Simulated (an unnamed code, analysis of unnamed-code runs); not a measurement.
## V_O (F centre) (+1) in a 96-atom cell of Li2O (Fm-3m)

One charge state (+1) of a vacancy in Li2O (Fm-3m), run in a cell of 96 host atoms with 1 O taken out.

Main program and level: unnamed code; plane-wave PAW DFT, PBEsol; relaxation and single points of a defect supercell at fixed charge in a uniform background.

### Step 1. The starting structure

The cell holds 95 atoms: 64 Li and 31 O. Cell: a = 9.160 Å, b = 9.160 Å, c = 9.160 Å, α = 90.0°, β = 90.0°, γ = 90.0°. It derives from Li2O (space group Fm-3m). Nearest the centre at fractional (0.500, 0.500, 0.500): Li4 at 1.98 Å, Li20 at 1.98 Å, Li31 at 1.98 Å, Li54 at 1.98 Å, Li39 at 1.98 Å, Li62 at 1.98 Å, Li73 at 1.98 Å, Li89 at 1.98 Å. The cell carries charge +1.

Known beforehand: the electronic dielectric constant, 2.93, and the static one, 6.74, computed on the host (DFPT, PBEsol, on the LDA cell), and a cell off the functional's own equilibrium shifts the ionic part.

The cell's shortest repeat is 9.2 Å.

The total moment is held at 1 μB.

### Step 2. Geometry, PBEsol

Each atom starts 0.05 Å or so off its site in a random direction: a symmetric start keeps its symmetry, and would miss off-centre moves and Jahn–Teller distortions. Forces are taken at the zone centre alone. The cell holds 1 electron fewer than the neutral one, with a uniform background that keeps it neutral on the whole. The electron count is odd, so at least one spin is unpaired; this run locks the moment at 1 μB.

Contents of qp1_M1.relax_smeared/input.yaml:

```yaml
crystal:
  lattice:
    - [4.5798872, 0.0, 0.0]
    - [0.0, 4.5798872, 0.0]
    - [0.0, 0.0, 4.5798872]
  atoms:
    - { symbol: Li, position: [0.25, 0.25, 0.75] }
    - { symbol: Li, position: [0.25, 0.75, 0.25] }
    - { symbol: Li, position: [0.75, 0.25, 0.25] }
    - { symbol: Li, position: [0.75, 0.75, 0.75] }
    - { symbol: Li, position: [0.25, 0.25, 0.25] }
    - { symbol: Li, position: [0.25, 0.75, 0.75] }
    - { symbol: Li, position: [0.75, 0.25, 0.75] }
    - { symbol: Li, position: [0.75, 0.75, 0.25] }
    - { symbol: O, position: [0.0, 0.0, 0.0] }
    - { symbol: O, position: [0.0, 0.5, 0.5] }
    - { symbol: O, position: [0.5, 0.0, 0.5] }
    - { symbol: O, position: [0.5, 0.5, 0.0] }
  supercell: [2, 2, 2]
  defects: [{ vacancy: 92 }]
total_charge: 1
basis:
  ecutwfc: 420
  xc_grid: 2
hamiltonian:
  xc: pbesol
kpoints:
  mp_grid: { grid: [1, 1, 1] }
magnetization:
  spin_polarized: true
  initial_magnetization: 1
  spin_locking: { lock_magnetization: hard }
scf:
  occupations: { method: fermi_dirac, width: 0.01 }
  max_iter: 100
output:
  forces: true
  charged_corrections: { epsilon: 2.93, static_epsilon: 6.74 }
relax:
  f_tol: 0.01
  max_steps: 80
  random_displacement: { amplitude: 0.05, seed: 7 }
checkpoint:
  write: "../qp1_M1.relax_smeared.run"
  compress: false
  write_wavefunctions: true
  write_every: 100000
```

The run is started by

```
> dft run input.yaml --threads 4 --pin off --max-ram 7536MiB --backend cpu --events-out ev --progress --plain --runs-dir out
```

Numbers of over 12 decimals in the logs are rounded to 6 here.

The log of the run:

```text
[... repeated set-up lines and file paths are left out, and long positions are rounded to six places ...]
Engine: dft, x86_64-unknown-linux-gnu
Pseudopotentials: kind: paw
Pseudopotential: Li, paw, valence charge 3, recommended cutoff 420 eV (normal), Li.paw
Pseudopotential: O, paw, valence charge 6, recommended cutoff 420 eV (normal), O.paw
Functional definition: PBEsol
  exchange = pbesol_x
  correlation = pbesol_c
Crystal: 95 atoms, lattice volume = 768.519 Å³
Basis set: ecut = 420 eV, 15155 PW (Γ), exchange–correlation on 128×128×128 points (8 copies of the dense FFT grid, shifted against one another)
Bands: 284, of which v1, the nominal top of the filled ones, is band 189 counted from 1 (188 counted from 0)
Symmetry: 1 space group operations
k-points: 1
Non-local potential: Li, projectors of the file, l = 0: 3, l = 1: 2, l = 2: 1
Non-local potential: O, projectors of the file, l = 0: 2, l = 1: 2, l = 2: 1
PAW form: soft (Blöchl's): semilocal exchange-correlation on the pseudo side does not see the compensation charge
PAW frozen core: O, regenerated for the run's functional, and the local potential with it (the file was generated under x = pbe(κ = 0.804, μ = 0.219515), c = pbe(β = 0.066725))
PAW one-centre angular grid: Li, 110 points (default); XC on 64 Gauss nodes
PAW one-centre angular grid: O, 110 points (default); XC on 64 Gauss nodes
Initial density: superposition of atomic densities (chi_scale 0.1, normalization cell, long waves kept (reshape's long-wave potential 0.42 eV rms))
Starting moments: Σ|m| = 1 μB on 95 of 95 sites
Initial wavefunctions: pseudopotential atomic-orbital guess
Functional: x = pbesol(κ = 0.804, μ = 0.123457), c = pbesol(β = 0.046)
SCF iter   1: F=—  HF=-30475.856658 eV  |F-HF|=—  |Δ(HF+E_count)|=         —  Δρ=2.51e-2 (↑2.30e-2 ↓2.51e-2)  dr2=1.23e1  dr2_m=7.10e-2  M=1.000 μB ∫|m|=1.014 μB  β_m=0.30  ethr=3.10e-3  ⟨swp⟩=5.0  Hψ=2210  notcnv=0  defer=116
preconditioner: auto → Resta (q_TF=auto, 2.423 Å⁻¹)  ε∞=3.0  [insulator: Δε(μ)=1.104 eV  Ē_g=14.999 eV  σ=0.010 eV  W_gap=1.00  n_scr=178 (ndim 8)  ℏωp=21.1 eV  f_vac=0.000  D(μ)=0.00/eV (n_scr^D=0)  ε∞_Penn≈3.0]
spin=Collinear: Resta preconditioning applied to the charge; magnetization (m = ρ↑ − ρ↓) channel mixes plain (no charge-response kernel on spin).
SCF iter   2: F=—  HF=-30474.787670 eV  |F-HF|=—  |Δ(HF+E_count)|=    1.07e0  Δρ=1.86e-2 (↑1.71e-2 ↓1.86e-2)  dr2=7.33e0  dr2_m=3.89e-2  M=1.000 μB ∫|m|=1.016 μB  β_m=0.65  ethr=3.10e-3  ⟨swp⟩=2.0  Hψ=660  notcnv=0  defer=143
SCF iter   3: F=—  HF=-30475.187713 eV  |F-HF|=—  |Δ(HF+E_count)|=   4.00e-1  Δρ=4.54e-3 (↑4.54e-3 ↓4.44e-3)  dr2=4.44e-1  dr2_m=2.79e-4  M=1.000 μB ∫|m|=1.031 μB  β_m=0.55  ethr=1.94e-3  ⟨swp⟩=2.0  Hψ=589  notcnv=0  defer=175
SCF iter   4: F=—  HF=-30475.105729 eV  |F-HF|=—  |Δ(HF+E_count)|=   8.20e-2  Δρ=1.28e-3 (↑1.21e-3 ↓1.28e-3)  dr2=3.14e-2  dr2_m=2.36e-4  M=1.000 μB ∫|m|=1.030 μB  β_m=0.77  ethr=1.18e-4  ⟨swp⟩=2.0  Hψ=776  notcnv=0  defer=177
SCF iter   5: F=—  HF=-30475.141675 eV  |F-HF|=—  |Δ(HF+E_count)|=   3.59e-2  Δρ=5.23e-4 (↑5.09e-4 ↓5.23e-4)  dr2=6.04e-3  dr2_m=4.16e-6  M=1.000 μB ∫|m|=1.027 μB  β_m=0.79  ethr=8.32e-6  ⟨swp⟩=3.0  Hψ=663  notcnv=0  defer=177
SCF iter   6: F=—  HF=-30475.142438 eV  |F-HF|=—  |Δ(HF+E_count)|=   7.63e-4  Δρ=4.09e-4 (↑4.09e-4 ↓4.09e-4)  dr2=4.03e-3  dr2_m=9.95e-7  M=1.000 μB ∫|m|=1.026 μB  β_m=0.63  ethr=1.60e-6  ⟨swp⟩=2.0  Hψ=654  notcnv=0  defer=177
SCF iter   7: F=—  HF=-30475.141865 eV  |F-HF|=—  |Δ(HF+E_count)|=   5.73e-4  Δρ=1.58e-4 (↑1.58e-4 ↓1.57e-4)  dr2=5.96e-4  dr2_m=2.07e-7  M=1.000 μB ∫|m|=1.026 μB  β_m=0.81  ethr=1.07e-6  ⟨swp⟩=2.0  Hψ=577  notcnv=0  defer=177
SCF iter   8: F=—  HF=-30475.142847 eV  |F-HF|=—  |Δ(HF+E_count)|=   9.81e-4  Δρ=3.95e-5 (↑3.90e-5 ↓3.95e-5)  dr2=3.85e-5  dr2_m=2.00e-8  M=1.000 μB ∫|m|=1.026 μB  β_m=0.67  ethr=1.58e-7  ⟨swp⟩=2.0  Hψ=712  notcnv=0  defer=177
SCF iter   9: F=-30475.142844 eV  HF=-30475.142843 eV  |F-HF|=3.14e-7  |Δ(HF+E_count)|=   3.65e-6  Δρ=4.94e-6 (↑4.88e-6 ↓4.94e-6)  dr2=6.82e-7  dr2_m=5.37e-9  M=1.000 μB ∫|m|=1.026 μB  ethr=6.63e-10  ⟨swp⟩=1.5  Hψ=1221  notcnv=0
SCF 1 converged in 9 iterations: F = -30475.142844 eV  dr2 = 6.82e-7
  greatest PAW one-centre occupation: 1.000 electrons in one spin orbital (limit 2), on the Li atom at site 6 (counted from 0), in its partial waves of l = 0
relax step   1: F+E_penalty+E_count = -30475.14284355 eV  Δ(F+E_penalty+E_count) = +0.000e0 eV  max|allowed force component| = 1.028e0 eV/Å  Δτ_max = 0.0000 Å  (9 SCF iters, dr2 threshold 2.50e-6 eV, accepted)
[... the SCF cycles and remarks between the steps are left out from here to the last step ...]
relax step   2: F+E_penalty+E_count = -30476.32321222 eV  Δ(F+E_penalty+E_count) = -1.180e0 eV  max|allowed force component| = 5.146e-1 eV/Å  Δτ_max = 0.1176 Å  (6 SCF iters, dr2 threshold 6.60e-5 eV, accepted)
relax step   3: F+E_penalty+E_count = -30476.75623359 eV  Δ(F+E_penalty+E_count) = -4.330e-1 eV  max|allowed force component| = 2.889e-2 eV/Å  Δτ_max = 0.0917 Å  (7 SCF iters, dr2 threshold 1.66e-5 eV, accepted)
SCF iter   1: F=—  HF=-30476.756734 eV  |F-HF|=—  |Δ(HF+E_count)|=         —  Δρ=2.20e-4 (↑1.98e-4 ↓2.20e-4)  dr2=7.80e-4  dr2_m=3.82e-6  M=1.000 μB ∫|m|=1.023 μB  β_m=0.30  ethr=3.73e-6  ⟨swp⟩=5.5  Hψ=1434  notcnv=0  defer=180
SCF iter   2: F=—  HF=-30476.756725 eV  |F-HF|=—  |Δ(HF+E_count)|=   8.90e-6  Δρ=1.55e-4 (↑1.38e-4 ↓1.55e-4)  dr2=3.74e-4  dr2_m=1.98e-6  M=1.000 μB ∫|m|=1.023 μB  β_m=0.61  ethr=2.07e-7  ⟨swp⟩=1.0  Hψ=654  notcnv=0  defer=180
SCF iter   3: F=—  HF=-30476.756778 eV  |F-HF|=—  |Δ(HF+E_count)|=   5.32e-5  Δρ=4.26e-5 (↑4.08e-5 ↓4.26e-5)  dr2=4.63e-5  dr2_m=3.63e-8  M=1.000 μB ∫|m|=1.023 μB  β_m=0.55  ethr=9.93e-8  ⟨swp⟩=2.0  Hψ=671  notcnv=0  defer=180
SCF iter   4: F=—  HF=-30476.757793 eV  |F-HF|=—  |Δ(HF+E_count)|=   1.02e-3  Δρ=7.73e-6 (↑7.36e-6 ↓7.73e-6)  dr2=1.27e-6  dr2_m=1.03e-8  M=1.000 μB ∫|m|=1.023 μB  β_m=0.78  ethr=1.23e-8  ⟨swp⟩=2.0  Hψ=637  notcnv=0  defer=180
SCF iter   5: F=—  HF=-30476.757794 eV  |F-HF|=—  |Δ(HF+E_count)|=   5.41e-7  Δρ=3.30e-6 (↑3.27e-6 ↓3.30e-6)  dr2=2.48e-7  dr2_m=7.11e-10  M=1.000 μB ∫|m|=1.023 μB  β_m=0.67  ethr=3.37e-10  ⟨swp⟩=2.0  Hψ=759  notcnv=0  defer=180
SCF iter   6: F=-30476.757794 eV  HF=-30476.757794 eV  |F-HF|=7.19e-9  |Δ(HF+E_count)|=   2.24e-8  Δρ=1.16e-6 (↑1.10e-6 ↓1.16e-6)  dr2=2.74e-8  dr2_m=2.09e-10  M=1.000 μB ∫|m|=1.023 μB  ethr=2.65e-11  ⟨swp⟩=3.0  Hψ=1198  notcnv=0
SCF 4 converged in 6 iterations: F = -30476.757794 eV  dr2 = 2.74e-8
relax step   4: F+E_penalty+E_count = -30476.75779355 eV  Δ(F+E_penalty+E_count) = -1.560e-3 eV  max|allowed force component| = 8.742e-4 eV/Å  Δτ_max = 0.0091 Å  (6 SCF iters, accepted)
NSCF: frozen V_eff on 1 k-points
the search or the solves at the SCF's close seem to have found levels that the self-consistency loop had missed (the run counts 4). By its estimate they hold under 1e-12 electrons; where the run keeps them, the occupations were computed again with them
SCF converged after 6 iterations
Stability checked in part: among states of this total moment the steps that led to this state did not find it unstable. No probe was made; neither looks for a lower state of another moment (fixed_total_moment; see scf.lower_state_search)
Magnetization: 1.0000 μB (189.0000 up, 188.0000 down)
Absolute magnetization: 1.0235 μB (∫|ρ↑−ρ↓|, with the PAW one-centre terms)
Spin contamination: 0.0023 ħ² per cell (⟨S²⟩ above its minimum at these occupations)
Per-site moments (μB) at R_I (Å): [(0.000296519, 0.817155), (0.000296629, 0.817116), (0.000296424, 0.817132), [... 92 left out ...]
Free energy (F): -30476.757794 eV
Harris-Foulkes:  -30476.757794 eV  (|F-HF|=7.19e-9)
Internal energy: -30476.757794 eV  (E = F + TS)
E sigma→0 (E₀):  -30476.757794 eV
Fermi energy:    5.304162 (↑ 6.224460, ↓ 4.446729) eV
--- Per-component energies (eV) ---
  E_band       = -5454.675047
  E_kinetic    = 6933.257774
  E_local      = -18139.324139  (includes V_loc(G=0)·N_el)
  E_nonlocal   = -611.104255
  E_hartree    = 6039.592824
  E_xc         = -2998.677894
  E_vxc        = -3861.456013  (∫ρ·V_xc dr)
  E_paw        = -5980.051790  (= ΣΔE_a)
  E_vpaw       = -1855.324926  (= ΣTr[D̂ρ^β])
  E_aug_tail   = 0.079424  (compensation charges beyond the density's cutoff)
  E_ewald      = -15721.623662
  E_core_change = 1.093925  (= ΣΔE_core)
  E_smearing   = -0.000000  (= −TS)
  E_closure    = 0.000000  (closes the sum)
  E_deformation_potential = 17.645899  (in the stress; not in F)
  Σ components = -30476.757794   (vs F -30476.757794, Δ=0.00e0)
--- Forces (eV/Å), atoms counted from 1 ---
  atom   1  Li    -0.00021715    -0.00011629     0.00007955
  atom   2  Li    -0.00018817    -0.00022800    -0.00023339
  [... 1 atom left out ...]
  atom   4  Li     0.00073481     0.00030446     0.00055728
  [... 15 atoms left out ...]
  atom  20  Li     0.00041531     0.00024680    -0.00030054
  [... 10 atoms left out ...]
  atom  31  Li     0.00078338    -0.00087445     0.00080732
  [... 7 atoms left out ...]
  atom  39  Li     0.00035240    -0.00045359    -0.00005826
  [... 7 atoms left out ...]
  atom  47  O      0.00008545     0.00007777    -0.00016138
  [... 6 atoms left out ...]
  atom  54  Li    -0.00066424     0.00055262     0.00070452
  [... 3 atoms left out ...]
  atom  58  O      0.00001274    -0.00031745    -0.00057684
  [... 3 atoms left out ...]
  atom  62  Li    -0.00069347     0.00067813    -0.00086953
  [... 10 atoms left out ...]
  atom  73  Li    -0.00021912    -0.00053444    -0.00007318
  [... 15 atoms left out ...]
  atom  89  Li    -0.00041867    -0.00041129    -0.00068577
  [... 6 atoms left out ...]
  max |Σ_I F_I| component: 2.51e-5 eV/Å
--- Charged-cell corrections in eV (Makov–Payne, q = +1.000 e, ε = 6.740) ---
  F (periodic)     = -30476.757794  (uncorrected; the corrections below are reported, never added to it)
  E_corr1          = +0.330889  (monopole, q²α_M/2εL)
  F Makov-Payne    = -30476.426905  (F + E_corr1; no measured alignment; for a localised charge, not one spread in a band: unchecked)
  no potential alignment in this run, which stands beside a crystal: run the host's input off dft write-host-input, and read the two finished runs by dft place-levels (neither reads a slab, a wire or a sheet, whose cell leaves a vacuum)
--- Band table (eV) ---
  k-point 0 ↑: bands = ["-39.5036", "-39.4668", "-39.4665", "-39.4663", [... 276 left out ...] "16.4316", "16.4647", "16.4647", "16.4648"]
  k-point 0 ↓: bands = ["-39.4796", "-39.4428", "-39.4425", "-39.4423", [... 276 left out ...] "16.4490", "16.4683", "16.4683", "16.4741"]
--- Relaxed structure (4 steps of the walk, 4 accepted, 0 SCFs on fresh bases) ---
  F+E_penalty+E_count = -30476.75779355 eV   max|allowed force component| = 8.742e-4 eV/Å
  atoms:
    - { symbol: Li, position: [0.125066, 0.124358, 0.374666] }
    - { symbol: Li, position: [0.125068, 0.374428, 0.124601] }
    [... 1 atom left out ...]
    - { symbol: Li, position: [0.364518, 0.363822, 0.364054] }
    [... 15 atoms left out ...]
    - { symbol: Li, position: [0.364540, 0.363816, 0.635859] }
    [... 10 atoms left out ...]
    - { symbol: Li, position: [0.364490, 0.635643, 0.364027] }
    [... 7 atoms left out ...]
    - { symbol: Li, position: [0.364530, 0.635618, 0.635840] }
    [... 7 atoms left out ...]
    - { symbol: O, position: [0.251385, 0.499716, 0.749004] }
    [... 6 atoms left out ...]
    - { symbol: Li, position: [0.636336, 0.363794, 0.364061] }
    [... 3 atoms left out ...]
    - { symbol: O, position: [0.500421, 0.250672, 0.250931] }
    [... 3 atoms left out ...]
    - { symbol: Li, position: [0.636352, 0.363789, 0.635888] }
    [... 10 atoms left out ...]
    - { symbol: Li, position: [0.636301, 0.635602, 0.364094] }
    [... 15 atoms left out ...]
    - { symbol: Li, position: [0.636337, 0.635609, 0.635895] }
    [... 6 atoms left out ...]
```

It took 65 s on 4 threads of Intel Xeon Platinum 8488C (Sapphire Rapids), shared host; peak memory 1.6 GiB; 3.1 min of CPU time.

Step by step:

| step | energy less that of the first step (eV) | largest force component (eV/Å) |
| --- | --- | --- |
| 1 | 0.0000 | 1.0279 |
| 2 | -1.1804 | 0.5146 |
| 3 | -1.6134 | 0.0289 |
| 4 | -1.6149 | 0.0009 |

The atoms that moved most (Å, from the sites as typed, ahead of the random displacement, the mean shift of all atoms taken out):

| atom | dx | dy | dz | length |
| --- | --- | --- | --- | --- |
| Li31 | -0.100 | 0.100 | -0.100 | 0.173 |
| Li62 | 0.100 | -0.100 | 0.100 | 0.173 |
| Li54 | 0.100 | -0.100 | -0.100 | 0.173 |
| Li89 | 0.100 | 0.100 | 0.100 | 0.173 |
| Li4 | -0.100 | -0.100 | -0.100 | 0.173 |
| Li20 | -0.100 | -0.100 | 0.100 | 0.173 |
| Li39 | -0.100 | 0.100 | 0.100 | 0.173 |
| Li73 | 0.100 | 0.100 | -0.100 | 0.173 |

The largest force component ends at 0.0009 eV/Å, within the tolerance of 0.01 eV/Å. The energy fell by 1.61 eV, counted from the randomly displaced start.

The atoms nearest to the centre after the run:

| atom | distance (Å) |
| --- | --- |
| Li39 | 2.152 |
| Li31 | 2.153 |
| Li20 | 2.155 |
| Li4 | 2.156 |
| Li73 | 2.157 |
| Li89 | 2.157 |
| Li62 | 2.160 |
| Li54 | 2.160 |

[end of part 1 of 2]

[Logs are printed without paths, hosts, clocks, repeated set-up lines and the standing remarks that a program may print on its own settings, such as how far it seeks lower states.]

[Hosts, paths, dates, database ids (printed as entryN), source tags and the programs' standing remarks are cut or masked in the printed files.]

[A defect's name tells the site on which it was built; relaxed atoms can leave that site.]

[For some hosts the program warned that the k-mesh of the response run may be too coarse for force constants and the static dielectric constant; such warnings are not shown here.]
